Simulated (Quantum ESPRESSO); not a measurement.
**TlBr (Pm-3m): zone-centre phonons**

Aim: the zone-centre modes of TlBr (Pm-3m).

Main program and level: Quantum ESPRESSO 7.5; DFT LDA, scalar-relativistic, plane waves, PseudoDojo norm-conserving pseudopotentials.

**1. The structure**

The structure is cubic, space group Pm-3m (No. 221). The conventional cell has a = 3.980 Å, b = 3.980 Å, c = 3.980 Å, α = 90.00°, β = 90.00°, γ = 90.00°. Tl has 8 Br at 3.45 Å nearest. Br has 8 Tl at 3.45 Å nearest. Farther neighbours and most contacts between anions are not listed.

Coordinates:

```cif
data_structure
_symmetry_space_group_name_H-M 'Pm-3m'
_symmetry_Int_Tables_number 221
_cell_length_a 3.9800
_cell_length_b 3.9800
_cell_length_c 3.9800
_cell_angle_alpha 90.000
_cell_angle_beta 90.000
_cell_angle_gamma 90.000
_cell_volume 63.04
loop_
_atom_site_label
_atom_site_type_symbol
_atom_site_symmetry_multiplicity
_atom_site_Wyckoff_symbol
_atom_site_fract_x
_atom_site_fract_y
_atom_site_fract_z
_atom_site_occupancy
Tl1 Tl 1 a 0.00000 0.00000 0.00000 1
Br1 Br 1 b 0.50000 0.50000 0.50000 1
```

**2. A first look**

Before anything dear is run, a loose run with smearing shows whether this is a metal and how far the cell is from rest.

The input, probe.in:

```
 &control
    calculation='scf',
    prefix='x',
    outdir='./tmp',
    pseudo_dir='./pseudo',
    tprnfor=.true.,
    tstress=.true.,
    verbosity='high',
 /
 &system
    ibrav=0,
    nat=2,
    ntyp=2,
    ecutwfc=62.0,
    occupations='smearing',
    smearing='gaussian',
    degauss=0.01,
 /
 &electrons
    conv_thr=1.0d-07,
    mixing_beta=0.7,
    electron_maxstep=100,
 /
ATOMIC_SPECIES
 Tl    204.3800  Tl.upf
 Br     79.9040  Br.upf
CELL_PARAMETERS angstrom
     3.980000000    0.000000000    0.000000000
     0.000000000    3.980000000    0.000000000
     0.000000000    0.000000000    3.980000000
ATOMIC_POSITIONS crystal
 Tl     0.000000000   0.000000000   0.000000000
 Br     0.500000000   0.500000000   0.500000000
K_POINTS automatic
 4 4 4 0 0 0
```

Launch:

```
OMP_NUM_THREADS=1 mpirun -n 4 pw.x -nk 4 -in probe.in > probe.out
```

What it wrote:

```text
[banners, grids, parts of the stress and lines that vanish by symmetry left out]
Program PWSCF v.7.5
     Message from routine setup:
     using ibrav=0 with symmetry is DISCOURAGED, use correct ibrav instead
[...]
kinetic-energy cutoff     =      62.0000  Ry
     charge density cutoff     =     248.0000  Ry
     scf convergence threshold =      1.0E-07
[...]
Exchange-correlation= SLA  PW   NOGX NOGC
                           (   1   4   0   0   0   0   0)
[...]
48 Sym. Ops., with inversion, found
[...]
(     0          1          0      )
                  (     0          0          1      )
[...]
(  0.0000000  1.0000000  0.0000000 )
                  (  0.0000000  0.0000000  1.0000000 )
[...]
(     0         -1          0      )
                  (     0          0          1      )
[...]
(  0.0000000 -1.0000000  0.0000000 )
[...]
(     0          0          1      )
                  (     1          0          0      )
[...]
( -1.0000000  0.0000000  0.0000000 )
                  (  0.0000000  1.0000000  0.0000000 )
[...]
number of k points=    10  Gaussian smearing, width (Ry)=  0.0100
[...]
End of self-consistent calculation
[...]
the Fermi energy is     5.7768 ev
!    total energy              =    -153.02000221 Ry
[...]
convergence has been achieved in   7 iterations
[...]
atom    1 type  1   force =     0.00000000    0.00000000    0.00000000
     atom    2 type  2   force =     0.00000000    0.00000000    0.00000000
[...]
Total force =     0.000000     Total SCF correction =     0.000000
[...]
total   stress  (Ry/bohr**3)                   (kbar)     P=      -26.43
[...]
XML data file, charge density, pseudopotentials, collected wavefunctions

   JOB DONE.
```

Elapsed: 9 s, on 4 MPI ranks of Intel Xeon at 2.50GHz (Skylake/Cascade Lake), shared host.

Numbers from this step:

```
volume per atom   : 31.52 Å³
pressure          : -2.643 GPa
gap on the k-mesh : 1.665 eV
```

A gap of 1.7 eV opens on this mesh, so the crystal is taken as an insulator; the start stands at -2.6 GPa.

**3. Relaxation**

The relaxation runs at a cutoff a fifth above that of the response, since stress converges more slowly with the basis than frequencies do. Forces and stress are brought to rest with tight thresholds.

The input, relax.in:

```
 &control
    calculation='vc-relax',
    prefix='x',
    outdir='./tmp',
    pseudo_dir='./pseudo',
    tprnfor=.true.,
    tstress=.true.,
    forc_conv_thr=2.0d-05,
    etot_conv_thr=1.0d-07,
    nstep=40,
 /
 &system
    ibrav=0,
    nat=2,
    ntyp=2,
    ecutwfc=74,
    occupations='fixed',
    nbnd=12,
 /
 &electrons
    conv_thr=1.0d-11,
    mixing_beta=0.7,
    electron_maxstep=100,
 /
 &ions
 /
 &cell
    press_conv_thr=0.2,
 /
ATOMIC_SPECIES
 Tl    204.3800  Tl.upf
 Br     79.9040  Br.upf
CELL_PARAMETERS angstrom
     3.980000000    0.000000000    0.000000000
     0.000000000    3.980000000    0.000000000
     0.000000000    0.000000000    3.980000000
ATOMIC_POSITIONS crystal
 Tl     0.000000000   0.000000000   0.000000000
 Br     0.500000000   0.500000000   0.500000000
K_POINTS automatic
 6 6 6 0 0 0
```

Launch:

```
OMP_NUM_THREADS=1 mpirun -n 4 pw.x -nk 4 -in relax.in > relax.out
```

What it wrote:

```text
[banners, grids, parts of the stress and lines that vanish by symmetry left out]
[banner, memory and clock lines left out]
Program PWSCF v.7.5

[...]
kinetic-energy cutoff     =      74.0000  Ry
     charge density cutoff     =     296.0000  Ry
     scf convergence threshold =      1.0E-11
[...]
energy convergence thresh.=      1.0E-07
     force convergence thresh. =      2.0E-05
     press convergence thresh. =      2.0E-01
     Exchange-correlation= SLA  PW   NOGX NOGC
                           (   1   4   0   0   0   0   0)
[...]
48 Sym. Ops., with inversion, found
[...]
number of k points=    20
[...]
End of self-consistent calculation
[...]
highest occupied, lowest unoccupied level (ev):     4.9667    6.6413
!    total energy              =    -153.02104466 Ry
[...]
convergence has been achieved in  11 iterations
[...]
atom    1 type  1   force =     0.00000000    0.00000000    0.00000000
     atom    2 type  2   force =     0.00000000    0.00000000    0.00000000
     Total force =     0.000000     Total SCF correction =     0.000000
[...]
total   stress  (Ry/bohr**3)                   (kbar)     P=      -27.64
[...]
number of bfgs steps    =   0
[...]
CELL_PARAMETERS (angstrom)
[...]
ATOMIC_POSITIONS (crystal)
Tl               0.0000000000        0.0000000000        0.0000000000
Br               0.5000000000        0.5000000000        0.5000000000
[...]
New effective cutoffs (rho, wfc):  298.71   74.70
[...]
End of self-consistent calculation
[...]
highest occupied, lowest unoccupied level (ev):     5.1623    6.8004
!    total energy              =    -153.02211173 Ry
[...]
convergence has been achieved in   8 iterations
[...]
atom    1 type  1   force =     0.00000000    0.00000000    0.00000000
     atom    2 type  2   force =     0.00000000    0.00000000    0.00000000
     Total force =     0.000000     Total SCF correction =     0.000000
[...]
total   stress  (Ry/bohr**3)                   (kbar)     P=      -24.93
[...]
number of bfgs steps    =   1
[...]
WARNING: bfgs curvature condition failed, Theta= 0.895
[...]
CELL_PARAMETERS (angstrom)
[...]
ATOMIC_POSITIONS (crystal)
Tl               0.0000000000        0.0000000000        0.0000000000
Br               0.5000000000        0.5000000000        0.5000000000
[...]
New effective cutoffs (rho, wfc):  302.99   75.77
[...]
End of self-consistent calculation
[...]
highest occupied, lowest unoccupied level (ev):     5.4646    7.0459
!    total energy              =    -153.02347780 Ry
[...]
convergence has been achieved in   9 iterations
[...]
atom    1 type  1   force =     0.00000000    0.00000000    0.00000000
     atom    2 type  2   force =     0.00000000    0.00000000    0.00000000
     Total force =     0.000000     Total SCF correction =     0.000000
[...]
total   stress  (Ry/bohr**3)                   (kbar)     P=      -20.39
[...]
number of bfgs steps    =   2
[...]
CELL_PARAMETERS (angstrom)
[...]
ATOMIC_POSITIONS (crystal)
[...]
New effective cutoffs (rho, wfc):  309.57   77.41
[...]
End of self-consistent calculation
[...]
atom    2 type  2   force =     0.00000000    0.00000000    0.00000000
     Total force =     0.000000     Total SCF correction =     0.000000
[...]
total   stress  (Ry/bohr**3)                   (kbar)     P=        2.41
[...]
number of bfgs steps    =   4
[...]
CELL_PARAMETERS (angstrom)
[...]
ATOMIC_POSITIONS (crystal)
[...]
New effective cutoffs (rho, wfc):  317.99   79.52
[...]
highest occupied, lowest unoccupied level (ev):     6.5577    7.9299
!    total energy              =    -153.02564078 Ry
[...]
convergence has been achieved in   9 iterations
[...]
atom    1 type  1   force =     0.00000000    0.00000000    0.00000000
     atom    2 type  2   force =     0.00000000    0.00000000    0.00000000
     Total force =     0.000000     Total SCF correction =     0.000000
[...]
total   stress  (Ry/bohr**3)                   (kbar)     P=       -0.21
[...]
number of bfgs steps    =   5
[...]
CELL_PARAMETERS (angstrom)
[...]
ATOMIC_POSITIONS (crystal)
[...]
New effective cutoffs (rho, wfc):  318.11   79.55
[...]
highest occupied, lowest unoccupied level (ev):     6.5673    7.9376
!    total energy              =    -153.02564094 Ry
[...]
convergence has been achieved in   7 iterations
[...]
atom    1 type  1   force =     0.00000000    0.00000000    0.00000000
     atom    2 type  2   force =     0.00000000    0.00000000    0.00000000
     Total force =     0.000000     Total SCF correction =     0.000000
[...]
total   stress  (Ry/bohr**3)                   (kbar)     P=       -0.00
[...]
number of bfgs steps    =   6
[...]
small trust_radius: resetting bfgs history
[...]
CELL_PARAMETERS (angstrom)
[...]
ATOMIC_POSITIONS (crystal)
[...]
New effective cutoffs (rho, wfc):  318.12   79.55
[...]
End of self-consistent calculation
[...]
highest occupied, lowest unoccupied level (ev):     6.5673    7.9376
!    total energy              =    -153.02564094 Ry
[...]
convergence has been achieved in   3 iterations
[...]
atom    1 type  1   force =     0.00000000    0.00000000    0.00000000
     atom    2 type  2   force =     0.00000000    0.00000000    0.00000000
     Total force =     0.000000     Total SCF correction =     0.000000
[...]
total   stress  (Ry/bohr**3)                   (kbar)     P=       -0.00
[...]
bfgs converged in   8 scf cycles and   7 bfgs steps
[...]
End of BFGS Geometry Optimization
     Final enthalpy           =    -153.0256409418 Ry
     File ./tmp/x.bfgs deleted, as requested
[...]
CELL_PARAMETERS (angstrom)
[...]
ATOMIC_POSITIONS (crystal)
Tl               0.0000000000        0.0000000000        0.0000000000
Br               0.5000000000        0.5000000000        0.5000000000
[...]
Final scf calculation at the relaxed structure.
[...]
kinetic-energy cutoff     =      74.0000  Ry
     charge density cutoff     =     296.0000  Ry
     scf convergence threshold =      1.0E-13
[...]
press convergence thresh. =      2.0E-01
     Exchange-correlation= SLA  PW   NOGX NOGC
                           (   1   4   0   0   0   0   0)
[...]
48 Sym. Ops., with inversion, found
[...]
number of k points=    20
[...]
c_bands:  1 eigenvalues not converged
     c_bands:  1 eigenvalues not converged
[...]
End of self-consistent calculation
[...]
highest occupied, lowest unoccupied level (ev):     6.5673    7.9376
!    total energy              =    -153.02563737 Ry
[...]
convergence has been achieved in  12 iterations
[...]
atom    1 type  1   force =     0.00000000    0.00000000    0.00000000
     atom    2 type  2   force =     0.00000000    0.00000000    0.00000000
     Total force =     0.000000     Total SCF correction =     0.000000
[...]
total   stress  (Ry/bohr**3)                   (kbar)     P=        0.01
[...]
XML data file, charge density, pseudopotentials, collected wavefunctions
```

Elapsed: 3 min, on 4 MPI ranks.

Relaxation path:

```csv
step,energy less that of the first step (eV),largest force (eV/Å),pressure (GPa),volume (Å³)
1,0.0000,0.0000,-2.76,63.04
2,-0.0145,0.0000,-2.49,62.16
3,-0.0331,0.0000,-2.04,60.85
4,-0.0530,0.0000,-1.24,58.92
5,-0.0622,0.0000,0.24,56.16
6,-0.0625,0.0000,-0.02,56.60
7,-0.0625,0.0000,0.00,56.56
8,-0.0625,0.0000,0.00,56.56
9,-0.0625,0.0000,0.00,56.56
```

```csv
"conventional cell, symmetrised",before,after,change
a (Å),3.980,3.839,-3.6 %
b (Å),3.980,3.839,-3.6 %
c (Å),3.980,3.839,-3.6 %
volume (Å³/atom),31.52,28.28,-10.3 %
```

The relaxed structure:

```
Tl Br
1.0
     3.83859    0.00000    0.00000
     0.00000    3.83859    0.00000
     0.00000    0.00000    3.83859
Tl Br
1 1
Direct
  0.00000 0.00000 0.00000
  0.50000 0.50000 0.50000
```

The last row of the table of steps is pw.x's closing run on a basis chosen anew for the final cell, so its energy can jump.

Read from the output:

* volume per atom: 28.28 Å³
* pressure: 0.001 GPa
* gap on the k-mesh: 1.370 eV

The volume changes by -10.3 % from the cell with which this run began.

**4. Self-consistent run for the response**

The response is built on this ground state, so it is converged far tighter than an energy would need. With a gap, occupations are fixed, which also allows the response to an electric field.

The input, scf.in:

```
 &control
    calculation='scf',
    prefix='x',
    outdir='./tmp',
    pseudo_dir='./pseudo',
    tprnfor=.true.,
    tstress=.true.,
 /
 &system
    ibrav=0,
    nat=2,
    ntyp=2,
    ecutwfc=62.0,
    occupations='fixed',
    nbnd=12,
 /
 &electrons
    conv_thr=1.0d-12,
    mixing_beta=0.7,
    electron_maxstep=100,
 /
ATOMIC_SPECIES
 Tl    204.3800  Tl.upf
 Br     79.9040  Br.upf
CELL_PARAMETERS angstrom
     3.838590013    0.000000000    0.000000000
     0.000000000    3.838590013    0.000000000
     0.000000000    0.000000000    3.838590013
ATOMIC_POSITIONS crystal
 Tl     0.000000000   0.000000000   0.000000000
 Br     0.500000000   0.500000000   0.500000000
K_POINTS automatic
 6 6 6 0 0 0
```

Launch:

```
OMP_NUM_THREADS=1 mpirun -n 4 pw.x -nk 4 -in scf.in > scf.out
```

What it wrote:

```text
[banners, grids, parts of the stress and lines that vanish by symmetry left out]
[banner, memory and clock lines left out]
Program PWSCF v.7.5

[...]
kinetic-energy cutoff     =      62.0000  Ry
     charge density cutoff     =     248.0000  Ry
     scf convergence threshold =      1.0E-12
[...]
Exchange-correlation= SLA  PW   NOGX NOGC
                           (   1   4   0   0   0   0   0)
[...]
48 Sym. Ops., with inversion, found
[...]
number of k points=    20
[...]
End of self-consistent calculation
[...]
highest occupied, lowest unoccupied level (ev):     6.5674    7.9376
!    total energy              =    -153.02559361 Ry
[...]
convergence has been achieved in  11 iterations
[...]
atom    1 type  1   force =     0.00000000    0.00000000    0.00000000
     atom    2 type  2   force =     0.00000000    0.00000000    0.00000000
     Total force =     0.000000     Total SCF correction =     0.000000
[...]
total   stress  (Ry/bohr**3)                   (kbar)     P=       -0.16
[...]
XML data file, charge density, pseudopotentials, collected wavefunctions
```

It took 16 s on 4 MPI ranks; 49 s of CPU time.

This step gave:

| Property | Result |
| --- | --- |
| pressure | -0.016 GPa |

The cell stands at -0.016 GPa, close enough for phonons.

(Continued in part 2 of 2.)

[Host names and launcher messages were left out of these logs when they were recorded.]

[Logs are printed without paths, hosts, clocks, repeated set-up lines and the standing remarks that a program may print on its own settings, such as how far it seeks lower states.]

[Hosts, paths, dates, database ids (printed as entryN), source tags and the programs' standing remarks are cut or masked in the printed files.]
